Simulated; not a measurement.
# Te2Rh (model structure): convergence and level of theory in optics, part 2 of 2

Settings are changed, step by step, from a base run on Te2Rh (model structure). The cell was made here by substitution or stacking, whether or not such a phase is known.

DFT, PBE, plane-wave PAW, default files, scalar-relativistic, independent-particle optical response without local fields.

So far. Step 4 (Line width, 0.2 eV): The strongest peak stays at 1.94 eV, at about the same cost. Step 5 (Functional PBEsol): The strongest peak goes from 1.94 to 1.93 eV, at about the same cost.

**7. Settings drawn wide**

A setting or two is moved away from the usual value to see whether the spectrum cares.

The input, input.yaml:

```yaml
crystal:
  lattice:
    - [3.7958624413, -2.8e-09, 0.0]
    - [-1.8979312182, 3.2873133048, 0.0]
    - [0.0, 0.0, 18.03]
  atoms:
    - { symbol: Te, position: [0.0, 0.0, 0.5841103743] }
    - { symbol: Te, position: [0.6666666667, 0.3333333333, 0.4158896257] }
    - { symbol: Rh, position: [0.3333333333, 0.6666666667, 0.5] }
kpoints:
  mp_grid: { grid: [11, 11, 1] }
scf:
  occupations: { method: fermi_dirac, width: 0.05 }
hamiltonian:
  xc: pbe
  pseudopotentials: { kind: paw }
output:
  optics:
    e_range: [0, 20]
    de: 0.05
    sigma: 0.15
    drude_damping: 0.1
    nscf_kmesh: { grid: [21, 21, 1] }
    bands: { spectra_wanted_up_to: 20 }
magnetization:
  spin_polarized: true
```

The run is started by

```
$ dft run input.yaml --threads 4 --pin off --max-ram 8192MiB --backend cpu --events-out ev --progress --plain --runs-dir out
```

Numbers of over 12 decimals in the logs are rounded to 6 here.

Output:

```text
[...]
Crystal: 3 atoms, lattice volume = 224.982 Å³
Basis set: ecut = 420 eV, 4417 PW (Γ)
Bands: 30, of which v1, the nominal top of the filled ones, is band 25 counted from 1 (24 counted from 0)
[...]
k-points: 16 of 121
[...]
SCF 1 converged in 13 iterations: F = -20363.654964 eV  dr2 = 6.16e-12
[...]
SCF converged after 13 iterations
Magnetization: 0.0000 μB (24.5000 up, 24.5000 down)
[...]
Free energy (F): -20363.654964 eV
[...]
Fermi energy:    0.664845 eV
[...]
(head of the table of spectra)
# intraband_term = drude
# n_periodic_directions = 2
[...]
# eps1_interband_at_0_completed(xx yy zz) = 18.208842 18.208842 4.367374
# k_sum = mesh_cells
# eps2_relative_error = 0.0014
# drude_weight_relative_error = 0.0022
# eps1_interband_at_0_relative_error = 0.0168
# f_sum_interband_n_eff(xx yy zz) = 32.131124 32.131124 32.686102
# f_sum_interband_n_eff_momentum_only(xx yy zz) = 17.703831 17.703831 17.925404
# fermi_ev = 0.663712
# fermi_mp_grid = 21 21 1
# fermi_mp_shift = 0 0 0
# occupation_method = fermi_dirac
# smearing_width_ev = 5e-2
# drude_damping_ev = 1e-1
[...]
# drude_plasma_energy_ev(xx yy zz) = 1.892577 1.892577 0.000000
# f_sum_intraband_n_eff(xx yy zz) = 0.584440 0.584440 0.000000
# f_sum_n_eff(xx yy zz) = 32.715564 32.715564 32.686102 of n_electrons = 49.000000
```

Run time: 59 s. Hardware: 4 threads of Intel Xeon Platinum 8488C (Sapphire Rapids), shared host; peak memory 2.5 GiB.

Numbers from this step:

```
strongest absorbance peak                           : 1.942 eV
peak absorbance                                     : 19.59 %
spectra valid up to                                 : 28.32 eV
program's estimate of the k-sum error in Im epsilon : 0.14 %
electrons in the f-sum                              : 32.72
```

The absorbance of the free sheet has structure finer than the step of the table below, so its rows give means over 1 eV, whole bins alone (the curve runs from 0.3 to 20 eV). Peaks (eV: height): base run 0.4: 6.59, 1.9: 19.6, 2.6: 15.1, 4.1: 9.62, 5.3: 12.9, 9.3: 12.6; settings drawn wide 0.4: 6.59, 1.9: 19.6, 2.6: 15.1, 4.1: 9.62, 5.3: 12.9, 9.3: 12.6.

The runs together. The absorbance of the free sheet by photon energy; means over each step:

```csv
photon energy (eV),base run (%),settings drawn wide (%)
1,4.90,4.90
2,14.5,14.5
3,12.4,12.4
4,7.51,7.51
5,8.05,8.05
6,10.2,10.2
7,6.36,6.36
8,8.73,8.73
9,10.3,10.3
10,10.5,10.5
11,8.89,8.89
12,7.38,7.38
13,6.22,6.22
14,5.09,5.09
15,4.26,4.26
16,3.58,3.58
17,2.89,2.89
18,2.94,2.94
19,2.86,2.86
```

The strongest peak stays at 1.94 eV, at 1.8 times the base run's time.

**8. Uniaxial strain, x -2.0 %**

Deforming the cell changes overlaps and with them gaps and oscillator strengths.

input.yaml, the sections that differ from step 7:

```yaml
crystal:
  lattice:
    - [3.7199451925, -2.8e-09, 0.0]
    - [-1.8599725938, 3.2873133048, 0.0]
    - [0.0, 0.0, 18.03]
  atoms:
    - { symbol: Te, position: [0.0, 0.0, 0.5841103743] }
    - { symbol: Te, position: [0.6666666667, 0.3333333333, 0.4158896257] }
    - { symbol: Rh, position: [0.3333333333, 0.6666666667, 0.5] }
output:
  optics:
    e_range: [0, 20]
    de: 0.05
    sigma: 0.15
    drude_damping: 0.1
    nscf_kmesh: { grid: [20, 20, 1] }
    bands: { spectra_wanted_up_to: 20 }
# kpoints, scf, hamiltonian: as in step 7
# magnetization: removed
```

Output:

```text
[...]
Crystal: 3 atoms, lattice volume = 220.482 Å³
Basis set: ecut = 420 eV, 4337 PW (Γ)
Bands: 30, of which v1, the nominal top of the filled ones, is band 25 counted from 1 (24 counted from 0)
[...]
k-points: 36 of 121
[...]
SCF 1 converged in 9 iterations: F = -20363.641161 eV  dr2 = 5.40e-12
[...]
SCF converged after 9 iterations
Free energy (F): -20363.641161 eV
[...]
Fermi energy:    0.808458 eV
[...]
(head of the table of spectra)
# intraband_term = drude
# n_periodic_directions = 2
[...]
# eps1_interband_at_0_completed(xx yy zz) = 16.256290 18.307862 4.372382
# k_sum = mesh_cells
# eps2_relative_error = 0.0014
# drude_weight_relative_error = 0.0029
# eps1_interband_at_0_relative_error = 0.0206
# f_sum_interband_n_eff(xx yy zz) = 32.250906 32.174359 32.805282
# f_sum_interband_n_eff_momentum_only(xx yy zz) = 17.740901 17.692508 17.956289
# fermi_ev = 0.808086
# fermi_mp_grid = 20 20 1
# fermi_mp_shift = 0 0 0
# occupation_method = fermi_dirac
# smearing_width_ev = 5e-2
# drude_damping_ev = 1e-1
[...]
# drude_plasma_energy_ev(xx yy zz) = 1.889857 1.993086 0.000000
# f_sum_intraband_n_eff(xx yy zz) = 0.571106 0.635200 0.000000
# f_sum_n_eff(xx yy zz) = 32.822011 32.809559 32.805282 of n_electrons = 49.000000
```

It took 66 s on 4 threads; peak memory 2.8 GiB.

Numbers from this step:

- strongest absorbance peak: 2.088 eV
- peak absorbance: 19.51 %
- bands summed: 107
- spectra valid up to: 28.30 eV
- electrons in the f-sum: 32.82

The atoms keep their fractional positions in the strained cell; they aren't relaxed.

The strongest peak goes from 1.94 to 2.09 eV, at 2.0 times the base run's time.

**9. Runs side by side**

Missteps, static runs and runs along another axis are left out of this table.

Times are for 4 threads of Intel Xeon Platinum 8488C (Sapphire Rapids), shared host. The series side by side:

```csv
no.,run,strongest absorbance peak (eV),time,memory (GiB)
1,spectrum,1.942,33 s,1.9
2,"line width, 0.2 eV",1.942,35 s,1.9
3,functional PBEsol,1.931,35 s,2.0
4,settings drawn wide,1.942,59 s,2.5
5,"uniaxial strain, x -2.0 %",2.088,66 s,2.8
```

**10. Results**

```yaml
strongest_absorbance_peak: 1.94 eV
peak_absorbance: 19.6 %
```

What this shows: In the base run the highest peak of the absorbance, the carriers’ rise at the lowest energies apart, is 19.6 % of normally incident light, at 1.94 eV (E ∥ x, up to 20 eV). The carriers' damping of 0.1 eV is typed, not computed; it shapes the response at the lowest energies. Spin-orbit coupling is left out although heavy atoms are present. In the base run the cell is 18.0 Å high, and the in-plane polarisability is (ε − 1) times that height over 4π; a run in another cell uses its own height. The Fermi-Dirac width of 0.05 eV acts as an electron temperature of 580 K in the carriers' term.

[Logs are printed without paths, hosts, clocks, repeated set-up lines and the standing remarks that a program may print on its own settings, such as how far it seeks lower states.]

[Hosts, paths, dates, database ids (printed as entryN), source tags and the programs' standing remarks are cut or masked in the printed files.]
